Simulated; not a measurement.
**Sr2CaMoO6: spectral function in the small cell's zone**

How much of the parent's band structure survives the superstructure in Sr2CaMoO6?

Program: an electronic-structure code. Level of theory: DFT, LDA, plane-wave PAW, default files, scalar-relativistic, in the first sound run; inputs show where later runs differ. Results are calculated unless marked as measured.

## 1. The starting structure

It takes space group Fm-3m (No. 225, cubic). The conventional cell has a = 8.354 Å, b = 8.354 Å, c = 8.354 Å, α = 90.00°, β = 90.00°, γ = 90.00°. Nearest to Mo lie 6 O at 1.94 Å. Nearest to Sr lie 12 O at 2.96 Å. Ca has 6 O at 2.24 Å nearest. O has 1 Mo at 1.94 Å and 1 Ca at 2.24 Å and 4 Sr at 2.96 Å nearest. Farther neighbours and most contacts between anions are not listed.

Structure file:

```cif
data_structure
_symmetry_space_group_name_H-M 'Fm-3m'
_symmetry_Int_Tables_number 225
_cell_length_a 8.3536
_cell_length_b 8.3536
_cell_length_c 8.3536
_cell_angle_alpha 90.000
_cell_angle_beta 90.000
_cell_angle_gamma 90.000
_cell_volume 582.93
loop_
_atom_site_label
_atom_site_type_symbol
_atom_site_symmetry_multiplicity
_atom_site_Wyckoff_symbol
_atom_site_fract_x
_atom_site_fract_y
_atom_site_fract_z
_atom_site_occupancy
Mo1 Mo 4 a 0.00000 0.00000 0.00000 1
Sr1 Sr 8 c 0.25000 0.25000 0.75000 1
Ca1 Ca 4 b 0.50000 0.00000 0.00000 1
O1 O 24 e 0.76800 0.00000 0.00000 1
```

## 2. Effective bands

The supercell folds the bands of 2 small cells together. Projecting each state on the small cell's wave vectors undoes that and gives the initial-state part of what angle-resolved photoemission maps, without matrix elements.

File input.yaml:

```yaml
crystal:
  lattice:
    - [0.0, 4.176787, 4.176787]
    - [4.176787, 0.0, 4.176787]
    - [4.176787, 4.176787, 0.0]
  atoms:
    - { symbol: Mo, position: [0.0, 0.0, 0.0] }
    - { symbol: Sr, position: [0.75, 0.75, 0.75] }
    - { symbol: Sr, position: [0.25, 0.25, 0.25] }
    - { symbol: Ca, position: [0.5, 0.5, 0.5] }
    - { symbol: O, position: [0.232003, 0.767997, 0.767997] }
    - { symbol: O, position: [0.232003, 0.767997, 0.232003] }
    - { symbol: O, position: [0.767997, 0.232003, 0.232003] }
    - { symbol: O, position: [0.767997, 0.767997, 0.232003] }
    - { symbol: O, position: [0.232003, 0.232003, 0.767997] }
    - { symbol: O, position: [0.767997, 0.232003, 0.767997] }
kpoints:
  mp_grid: { grid: [6, 6, 6] }
  band_path:
    path:
      - [[0.0, 0.0, 0.0], [0.5, 0.0, 0.5], [0.625, 0.25, 0.625]]
      - [[0.375, 0.375, 0.75], [0.0, 0.0, 0.0], [0.5, 0.5, 0.5], [0.5, 0.25, 0.75], [0.5, 0.0, 0.5]]
    npoints: 8
scf:
  occupations: { method: fermi_dirac, width: 0.02 }
  n_extra_bands: 10
hamiltonian:
  xc: lda
  pseudopotentials: { kind: paw }
output:
  forces: true
  stress: true
  dos:
    projected: true
    de: 0.05
    e_range: [-30, 12]
    nscf_kmesh: { grid: [8, 8, 8] }
  fatbands: true
  eigenstates:
    kpoints:
      - [0.0, 0.0, 0.0]
      - [0.0625, 0.0, 0.0625]
      - [0.125, 0.0, 0.125]
      - [0.1875, 0.0, 0.1875]
      - [0.25, 0.0, 0.25]
      - [0.3125, 0.0, 0.3125]
      # [... 45 more points ...]
      - [-0.375, -0.375, 0.0]
      - [-0.4375, -0.4375, 0.0]
    e_range: [-12.0, 8.0]
    unfold: { supercell_matrix: [[0, 1, 1], [1, 0, 1], [1, 1, 0]] }
  write_density: true
  write_potential: true
  elf: true
  volumetric_format: npy
```

The run is started by

```bash
> dft run input.yaml --threads 4 --pin off --max-ram 10240MiB --backend cpu --events-out ev --progress --plain --runs-dir out
```

Numbers of over 12 decimals in the logs are rounded to 6 here.

The log of the run:

```text
scf.n_extra_bands = 10 over 40 filled bands (N_el = 80.0): the run solves 50 bands
Engine: dft, x86_64-unknown-linux-gnu
Pseudopotentials: kind: paw
Pseudopotential: Mo, paw, valence charge 14, recommended cutoff 420 eV (normal), Mo.paw
Pseudopotential: Sr, paw, valence charge 10, recommended cutoff 420 eV (normal), Sr.paw
Pseudopotential: Ca, paw, valence charge 10, recommended cutoff 420 eV (normal), Ca.paw
Pseudopotential: O, paw, valence charge 6, recommended cutoff 420 eV (normal), O.paw
Functional definition: SPW92
  exchange = slater_x
  correlation = pw_c
Crystal: 10 atoms, lattice volume = 145.733 Å³
Basis set: ecut = 420 eV, 2741 PW (Γ)
Bands: 50, of which v1, the nominal top of the filled ones, is band 40 counted from 1 (39 counted from 0)
Symmetry: 48 space group operations
Space group: Fm-3m (ITA 225), of the structure as read, at distance tolerance 5.3e-5 Å
k-points: 16 of 216
Non-local potential: Mo, projectors of the file, l = 0: 3, l = 1: 2, l = 2: 2, l = 3: 1
Non-local potential: Sr, projectors of the file, l = 0: 3, l = 1: 2, l = 2: 2
Non-local potential: Ca, projectors of the file, l = 0: 3, l = 1: 2, l = 2: 2
Non-local potential: O, projectors of the file, l = 0: 2, l = 1: 2, l = 2: 1
PAW form: soft (Blöchl's): semilocal exchange-correlation on the pseudo side does not see the compensation charge
PAW frozen core: Mo, regenerated for the run's functional, and the local potential with it (the file was generated under x = pbe(κ = 0.804, μ = 0.219515), c = pbe(β = 0.066725))
PAW frozen core: Sr, regenerated for the run's functional, and the local potential with it (the file was generated under x = pbe(κ = 0.804, μ = 0.219515), c = pbe(β = 0.066725))
PAW frozen core: Ca, regenerated for the run's functional, and the local potential with it (the file was generated under x = pbe(κ = 0.804, μ = 0.219515), c = pbe(β = 0.066725))
PAW frozen core: O, regenerated for the run's functional, and the local potential with it (the file was generated under x = pbe(κ = 0.804, μ = 0.219515), c = pbe(β = 0.066725))
PAW one-centre angular grid: Mo, 590 points (default); XC on 64 Gauss nodes
PAW one-centre angular grid: Sr, 110 points (default); XC on 64 Gauss nodes
PAW one-centre angular grid: Ca, 110 points (default); XC on 64 Gauss nodes
PAW one-centre angular grid: O, 110 points (default); XC on 64 Gauss nodes
Initial density: superposition of atomic densities (neutral atoms: chi_scale 0, normalization atom), corrected by the library's trained network
Initial wavefunctions: pseudopotential atomic-orbital guess
Functional: x = slater, c = lda
SCF iter   1: F=—  HF=-16847.630973 eV  |F-HF|=—  |Δ(HF+E_count)|=         —  Δρ=1.66e-2  dr2=3.80e-1  ethr=1.77e-3  ⟨swp⟩=9.5  Hψ=3830  notcnv=0  defer=2
preconditioner: auto → Resta (q_TF=auto, 2.469 Å⁻¹)  ε∞=4.4  [insulator: Δε(μ)=1.690 eV  Ē_g=13.617 eV  σ=0.020 eV  W_gap=1.00  n_scr=26 (ndim 8)  ℏωp=25.0 eV  f_vac=0.006  D(μ)=0.00/eV (n_scr^D=0)  ε∞_Penn≈4.4]
SCF iter   2: F=—  HF=-16847.550382 eV  |F-HF|=—  |Δ(HF+E_count)|=   8.06e-2  Δρ=4.49e-3  dr2=2.88e-2  ethr=4.75e-4  ⟨swp⟩=2.2  Hψ=1312  notcnv=0  defer=53
SCF iter   3: F=—  HF=-16847.543957 eV  |F-HF|=—  |Δ(HF+E_count)|=   6.43e-3  Δρ=1.52e-3  dr2=2.13e-3  ethr=3.61e-5  ⟨swp⟩=2.6  Hψ=1168  notcnv=0  defer=54
SCF iter   4: F=—  HF=-16847.543450 eV  |F-HF|=—  |Δ(HF+E_count)|=   5.07e-4  Δρ=1.53e-4  dr2=3.54e-5  ethr=2.66e-6  ⟨swp⟩=2.3  Hψ=1213  notcnv=0  defer=54
SCF iter   5: F=—  HF=-16847.543457 eV  |F-HF|=—  |Δ(HF+E_count)|=   6.95e-6  Δρ=3.10e-5  dr2=1.53e-6  ethr=4.43e-8  ⟨swp⟩=2.3  Hψ=1148  notcnv=0  defer=54
SCF iter   6: F=-16847.543457 eV  HF=-16847.543457 eV  |F-HF|=3.00e-8  |Δ(HF+E_count)|=   5.03e-9  Δρ=5.97e-6  dr2=7.14e-8  ethr=1.25e-10  ⟨swp⟩=17.5  Hψ=6704  notcnv=0
SCF 1 converged in 6 iterations: F = -16847.543457 eV  dr2 = 7.14e-8
  greatest PAW one-centre occupation: 0.999 electrons in one spin orbital (limit 2), on the Mo atom at site 0 (counted from 0), in its partial waves of l = 0
NSCF: frozen V_eff on 50 k-points
NSCF: frozen V_eff on 29 k-points
[...]
SCF converged after 6 iterations
Free energy (F): -16847.543457 eV
Harris-Foulkes:  -16847.543457 eV  (|F-HF|=3.00e-8)
Internal energy: -16847.543457 eV  (E = F + TS)
E sigma→0 (E₀):  -16847.543457 eV
Fermi energy:    8.601393 eV
--- Per-component energies (eV) ---
  E_band       = -491.164314
  E_kinetic    = 2243.769763
  E_local      = -5378.345589  (includes V_loc(G=0)·N_el)
  E_nonlocal   = 918.703153
  E_hartree    = 1760.540073
  E_xc         = -1095.205696
  E_vxc        = -1280.916801  (∫ρ·V_xc dr)
  E_paw        = -9978.280347  (= ΣΔE_a)
  E_vpaw       = -515.476265  (= ΣTr[D̂ρ^β])
  E_aug_tail   = 0.014601  (compensation charges beyond the density's cutoff)
  E_ewald      = -5320.665195
  E_core_change = 1.925782  (= ΣΔE_core)
  E_smearing   = -0.000000  (= −TS)
  E_closure    = 0.000000  (closes the sum)
  Σ components = -16847.543457   (vs F -16847.543457, Δ=0.00e0)
--- Forces (eV/Å), atoms counted from 1 ---
  atom   1  Mo    -0.00000000     0.00000000    -0.00000000
  atom   2  Sr    -0.00000000    -0.00000000    -0.00000000
  atom   3  Sr     0.00000000    -0.00000000     0.00000000
  atom   4  Ca     0.00000000    -0.00000000     0.00000000
  atom   5  O      0.75633842     0.00000000    -0.00000000
  atom   6  O      0.00000000    -0.75633842     0.00000000
  atom   7  O     -0.75633842    -0.00000000    -0.00000000
  atom   8  O      0.00000000    -0.00000000     0.75633842
  atom   9  O     -0.00000000    -0.00000000    -0.75633842
  atom  10  O     -0.00000000     0.75633842     0.00000000
  max |Σ_I F_I| component: 3.30e-16 eV/Å
--- Stress (GPa, compression-positive) ---
      -11.139714      -0.000000      -0.000000
       -0.000000     -11.139714      -0.000000
       -0.000000       0.000000     -11.139714
  P = ⅓ Tr σ = -11.1397 GPa (-111.397 kbar)
--- Band table (eV; the first three rows and the last of 16) ---
  k-point 0: bands = [... 36 lower, 7.2367, 7.6456, 7.6456, 7.6456, 9.7489, 9.7489, 9.7489, 11.9520, ... 6 higher]
  k-point 1: bands = [... 36 lower, 7.0936, 7.5139, 7.5139, 7.5840, 9.8447, 9.9155, 9.9155, 12.3564, ... 6 higher]
  k-point 2: bands = [... 36 lower, 6.8544, 7.2365, 7.2365, 7.4358, 10.0156, 10.1763, 10.1763, 13.1990, ... 6 higher]
  k-point 15: bands = [... 36 lower, 6.6629, 6.8731, 6.9351, 7.4163, 9.8794, 10.4429, 10.7052, 13.7525, ... 6 higher]
```

Wall time 11 s (4 threads of Intel Xeon Platinum 8488C (Sapphire Rapids), shared host); peak memory 0.69 GiB; 40 s of CPU time.

Numbers from this step:

```yaml
free_energy: -16847.5435 eV
fermi_energy: 8.601 eV
symmetry_operations: 48
pressure: -11.14 GPa
gap_on_the_k_mesh: 1.900 eV
zero_of_energy: valence-band maximum
share_of_occupied_states_in_no_projected_shell: 0.0139 of the occupied states in the window
gap_on_the_path: 1.900 eV
least_direct_gap_on_the_path: 1.967 eV
valence_top_on_path: 0 eV
```

A(k,E), total over k along the path and E. Zero: valence-band maximum.

Values in eV⁻¹, 12 rows by 16 columns, each cell a mean:
```
0.58 1.69 1.43 0.84 0.63 1.13 1.30 0.41 1.68 1.42 1.65 1.38 1.06 1.56 1.40 0.65
1.51 0.34 0.15 0.11 0.11 0.12 0.84 1.58 0.31 0.11 0.13 0.11 0.11 0.14 0.12 0.10
0.55 0.73 0.70 0.78 0.65 0.82 0.74 0.52 0.83 0.68 0.35 0.59 0.78 0.51 0.51 0.62
0.75 0.44 0.39 0.25 0.34 0.25 0.50 0.79 0.33 0.31 0.64 0.37 0.26 0.54 0.46 0.35
1.50 1.02 0.81 0.76 0.86 0.83 1.09 1.55 0.91 1.42 1.87 1.59 0.78 1.35 1.67 0.97
2.73 2.71 2.54 2.39 2.26 2.45 2.85 2.71 2.67 1.27 0.51 0.98 2.35 1.52 0.86 2.06
1.16 1.39 1.52 1.24 0.88 1.18 1.29 1.14 1.37 1.12 0.60 0.93 1.31 1.06 0.81 0.84
0.72 0.88 1.07 1.46 1.74 1.41 0.82 0.71 1.03 1.93 2.57 2.17 1.43 1.81 2.29 1.85
0.06 0.08 0.10 0.11 0.15 0.10 0.07 0.06 0.07 0.11 0.14 0.12 0.10 0.12 0.13 0.15
0.03 0.03 0.03 0.03 0.04 0.03 0.03 0.03 0.03 0.04 0.04 0.04 0.03 0.04 0.04 0.04
0.02 0.02 0.02 0.02 0.02 0.02 0.02 0.02 0.02 0.02 0.02 0.02 0.02 0.02 0.02 0.02
0.01 0.01 0.01 0.01 0.01 0.01 0.01 0.01 0.01 0.01 0.01 0.01 0.01 0.01 0.01 0.01
```
Columns: k along the path (Å⁻¹) from 0 to 5.69 (not evenly spaced); rows upwards: E (eV) from -10.7 to 6.52.

Electronic bands along the path, in eV, zero at the valence-band maximum; v1 is the highest filled band, c1 the lowest empty one:

| point | v4 | v3 | v2 | v1 | c1 | c2 | c3 | c4 |
| --- | --- | --- | --- | --- | --- | --- | --- | --- |
| Γ | -0.41 | 0.00 | 0.00 | 0.00 | 2.10 | 2.10 | 2.10 | 4.31 |
| halfway | -0.57 | -0.42 | -0.42 | -0.03 | 1.99 | 2.67 | 2.67 | 5.27 |
| X | -1.07 | -0.58 | -0.58 | -0.07 | 1.90 | 3.06 | 3.06 | 5.94 |
| halfway | -1.02 | -0.73 | -0.65 | -0.11 | 2.00 | 3.01 | 3.03 | 6.00 |
| U | -0.88 | -0.82 | -0.79 | -0.23 | 2.23 | 2.88 | 2.95 | 6.12 |
| jump to K | -0.88 | -0.82 | -0.79 | -0.23 | 2.23 | 2.88 | 2.95 | 6.12 |
| halfway | -0.66 | -0.41 | -0.34 | -0.19 | 2.35 | 2.50 | 2.54 | 5.44 |
| Γ | -0.41 | 0.00 | 0.00 | 0.00 | 2.10 | 2.10 | 2.10 | 4.31 |
| halfway | -0.68 | -0.27 | -0.27 | -0.13 | 2.29 | 2.41 | 2.41 | 5.12 |
| L | -0.75 | -0.56 | -0.56 | -0.31 | 2.45 | 2.64 | 2.64 | 6.20 |
| halfway | -0.93 | -0.77 | -0.48 | -0.40 | 2.51 | 2.58 | 2.85 | 6.29 |
| W | -0.91 | -0.91 | -0.44 | -0.44 | 2.53 | 2.53 | 3.06 | 6.17 |
| halfway | -0.85 | -0.84 | -0.70 | -0.16 | 2.10 | 2.91 | 3.06 | 6.05 |
| X | -1.07 | -0.58 | -0.58 | -0.07 | 1.90 | 3.06 | 3.06 | 5.94 |

Of the projections kept (Mo s, Mo d, Sr s, Ca s, O s, O p, not projected), the largest for each band there; the rest of the weight can lie on other orbitals:

| point | v4 | v3 | v2 | v1 | c1 | c2 | c3 | c4 |
| --- | --- | --- | --- | --- | --- | --- | --- | --- |
| Γ | O p 0.97 | O p 0.99 | O p 0.99 | O p 0.99 | Mo d 0.54 | Mo d 0.54 | Mo d 0.54 | Sr s 0.63 |
| X | O p 0.93 | O p 0.97 | O p 0.97 | O p 0.99 | Mo d 0.60 | Mo d 0.56 | Mo d 0.56 | Mo d 0.29 |
| U | O p 0.95 | O p 0.95 | O p 0.96 | O p 0.98 | Mo d 0.57 | Mo d 0.56 | Mo d 0.55 | not projected 0.31 |
| K | O p 0.95 | O p 0.95 | O p 0.96 | O p 0.98 | Mo d 0.57 | Mo d 0.56 | Mo d 0.55 | not projected 0.31 |
| Γ | O p 0.97 | O p 0.99 | O p 0.99 | O p 0.99 | Mo d 0.54 | Mo d 0.54 | Mo d 0.54 | Sr s 0.63 |
| L | O p 0.99 | O p 0.96 | O p 0.96 | O p 0.99 | Mo d 0.58 | Mo d 0.55 | Mo d 0.55 | Sr s 0.39 |

Peaks of A(k,E) at the labelled points: for each region the eleven nearest the zero at most, each over 6 % of that point's highest, and the highest may be left out; weight and spread sum the levels within three half widths or 0.3 eV, so near peaks share levels. Peaks of the spectral function:

```csv
point,weight on,E (eV),A (1/eV),weight near the peak,rms spread of levels (eV)
Γ,total,-4.12,1.501,1.157,0.171
Γ,total,-2.12,4.478,2.67,0
Γ,total,-1,5.017,5.32,0.303
Γ,total,-0.42,4.59,5.524,0.328
Γ,total,2.1,2.803,1.708,0
Γ,total,4.34,2.097,2.977,0.226
Γ,total,4.78,3.433,2.977,0.226
X,total,-4.54,1.274,0.904,0.164
X,total,-4.2,0.979,1.806,0.383
X,total,-3.7,1.794,1.615,0.293
X,total,-3.3,1.226,1.356,0.203
X,total,-2.16,4.115,3.515,0.255
X,total,-1.6,2.658,4.159,0.417
X,total,-1.16,2.893,4.198,0.415
X,total,-0.58,3.083,3.024,0.3
X,total,1.9,0.986,0.552,0
X,total,3.06,1.715,1.032,0
X,total,6.16,3.124,2.896,0.278
M,total,-4.52,2.602,2.096,0.167
M,total,-4.22,2.081,3.194,0.358
M,total,-3.72,2.261,2.385,0.33
M,total,-3.32,1.401,1.644,0.203
M,total,-2.12,1.067,0.485,0.175
M,total,-1.36,3.936,3.478,0.15
M,total,-0.06,1.746,1.258,0.226
M,total,1.9,0.813,0.448,0
M,total,3.06,1.599,0.968,0
M,total,5.96,1.352,0.802,0.055
R,total,-4.08,6.045,4.843,0.164
R,total,-2.12,0.678,0.33,0
R,total,0,4.657,3.277,0.145
R,total,2.1,2.122,1.292,0
R,total,6.06,4.705,2.947,0
```

Edge weights, by row:

```
state (among the solved points)  E (eV)   k1   k2   k3  weight
                    valence top       0  0.5  0.5  0.5   0.932
                    valence top       0    0    0    0   0.068
              conduction bottom     1.9    0    0  0.5   0.552
              conduction bottom     1.9  0.5  0.5    0   0.448
```

The DOS has structure finer than the step of the table below, so its rows give means over 1 eV, whole bins alone (the curve runs from -19.8 to 6.33 eV). Peaks (eV: height): total -18.2: 39.8, -15.7: 27.2, -15.4: 31.6, -2.2: 27.3; O 2p -4.0: 13.1, -2.2: 25.1, -1.4: 12.1, -1.0: 14.5; Mo 4d -4.2: 5.51, -4.0: 7.26, 2.4: 4.41, 2.6: 6.10; Sr 4d* -2.2: 0.487; Sr 5s -4.2: 0.396, -2.2: 0.390, 2.4: 0.492, 6.1: 1.30.

* holds the states left over by the projection beside any projected weight of its own, shared among the starred shells. Table of DOS by E, zero at the valence-band maximum; means over each step; 7 of 14 lines; values in states/eV/cell:

```csv
E (eV),total,O 2p,Mo 4d,Sr 4d*,Sr 5s,O 2s,Mo 5p*
-19,0,0,0,0,0,0,0
-18,6.00,0.0938,0.0501,0,0.0615,0.921,0.00336
-17,1.34,0.0141,0.0214,0,0.0384,0.717,9.8e-4
-16,10.4,0.0881,0.487,0,0.0722,4.50,0.0303
-15,12.2,0.0710,0.102,0,0.0525,4.32,0.0507
-14,0,0,0,0,0,0,0
-13,0,0,0,0,0,0,0
-12,0,0,0,0,0,0,0
-11,0,0,0,0,0,0,0
-10,0,0,0,0,0,0,0
-9,0,0,0,0,0,0,0
-8,0,0,0,0,0,0,0
-7,0,0,0,0,0,0,0
-6,0,0,0,0,0,0,0
-5,0.119,0.0731,0.0324,5.8e-4,0.00228,0.00273,3.0e-4
-4,9.93,6.02,3.26,0.0599,0.121,0.227,0.0307
-3,2.88,2.49,0.0418,0.0318,0.0567,0.0780,0.0261
-2,8.38,7.68,0.0360,0.172,0.131,0.0497,0.143
-1,11.3,10.6,0.0637,0.163,0.103,0.0324,0.115
0,3.42,3.34,0.00425,0.0310,0.00111,0.00222,0.0171
1,0,0,0,0,0,0,0
2,2.30,0.651,1.29,0.0985,0.155,0.00501,0.0494
3,3.70,1.33,2.04,0.129,0.0624,0.00490,0.0648
4,0.00847,2.3e-4,0,5.2e-5,0.00524,0.00210,2.7e-5
5,0.793,0.0353,0.0192,0.222,0.191,0.0698,0.111
```

Simulated valence spectra by photon energy, shown to 13 eV, since a deeper line would dwarf them at some energies; the 100 % can be that line's tail at the edge; this run's widths, added to any smearing of the DOS itself: Gaussian 0.2 eV, Lorentzian 0.2 eV plus 0.03 an eV of depth. Intensity against binding energy, zero at the valence-band maximum; values in % of the maximum within 13 eV:

| binding energy (eV) | 21.2 eV | 60 eV | 1486.7 eV | 5950 eV | 8047.8 eV |
| --- | --- | --- | --- | --- | --- |
| -1 | 1.83 | 2.13 | 0.981 | 1.45 | 1.67 |
| 0 | 22.2 | 26.5 | 5.72 | 4.27 | 4.38 |
| 1 | 78.6 | 93.1 | 21.0 | 17.2 | 18.6 |
| 2 | 53.8 | 63.3 | 16.1 | 15.7 | 17.6 |
| 3 | 27.4 | 30.4 | 14.8 | 21.2 | 25.6 |
| 4 | 98.5 | 71.5 | 98.5 | 98.6 | 98.7 |
| 5 | 6.40 | 5.06 | 6.80 | 8.35 | 8.97 |
| 6 | 1.60 | 1.42 | 2.46 | 4.19 | 4.82 |
| 7 | 0.773 | 0.774 | 2.00 | 4.15 | 4.91 |
| 8 | 0.465 | 0.545 | 2.14 | 4.90 | 5.86 |
| 9 | 0.314 | 0.456 | 2.60 | 6.28 | 7.56 |
| 10 | 0.228 | 0.446 | 3.47 | 8.62 | 10.4 |
| 11 | 0.173 | 0.512 | 5.05 | 12.8 | 15.5 |
| 12 | - | 0.711 | 8.29 | 21.3 | 25.8 |

Maxima picked by a test of local sharpness, so broad peaks and shoulders can be missing; peaks within 0.45 eV of a curve's cut are left out. Valence peaks, by row:

```
photon energy (eV)  binding energy (eV)  height (% of the maximum within 13 eV)  main shell  its share (%)
              21.2                3.993                                     100        O 2p          51.08
              21.2                3.043                                   28.12        O 2p          87.06
              21.2                2.143                                   66.89        O 2p          95.38
              21.2                1.493                                   65.26        O 2p          95.41
              21.2               0.8425                                    84.3        O 2p          96.49
                60                18.19                                    11.1       Ca 3p          55.09
                60                15.64                                   27.39        O 2s          59.76
                60                3.993                                   72.49        O 2p          85.75
                60                3.043                                   31.12        O 2p          95.74
                60                2.143                                   78.89        O 2p           98.4
                60                1.493                                   76.92        O 2p          98.49
                60               0.8425                                     100        O 2p          98.98
              1487                18.19                                     150       Ca 3p          76.68
              1487                15.49                                   449.7       Sr 4p          74.08
              1487                3.993                                     100       Mo 4d          79.72
              1487                2.143                                   20.19        O 2p          67.27
              1487                1.493                                   18.85        O 2p          70.32
              1487               0.8925                                   22.11        O 2p          78.13
              5950                18.19                                   221.9       Ca 3p          63.59
              5950                15.44                                    1242       Sr 4p          83.52
              5950                3.993                                     100       Mo 4d          73.16
              5950                3.093                                   22.51        O 2s          26.87
              5950                2.193                                   20.62        O 2p          30.97
              5950                1.443                                   18.05        O 2p          35.36
              5950               0.9425                                   17.39        O 2p          47.12
              8048                18.19                                   244.4       Ca 3p          59.86
              8048                15.44                                    1513       Sr 4p          84.17
              8048                3.993                                     100       Mo 4d          68.28
              8048                3.093                                   27.06       Mo 5s          30.45
              8048                2.193                                   23.73       Sr 5s          29.74
              8048                1.443                                   20.46        O 2p          27.65
```

[end of part 1 of 4]

[Logs are printed without paths, hosts, clocks, repeated set-up lines and the standing remarks that a program may print on its own settings, such as how far it seeks lower states.]

[Hosts, paths, dates, database ids (printed as entryN), source tags and the programs' standing remarks are cut or masked in the printed files.]

[Maps of the electrostatic potential energy from the program leave out the sawtooth potential of an applied field or a dipole correction, so their vacuum need not be flat; work functions include it.]
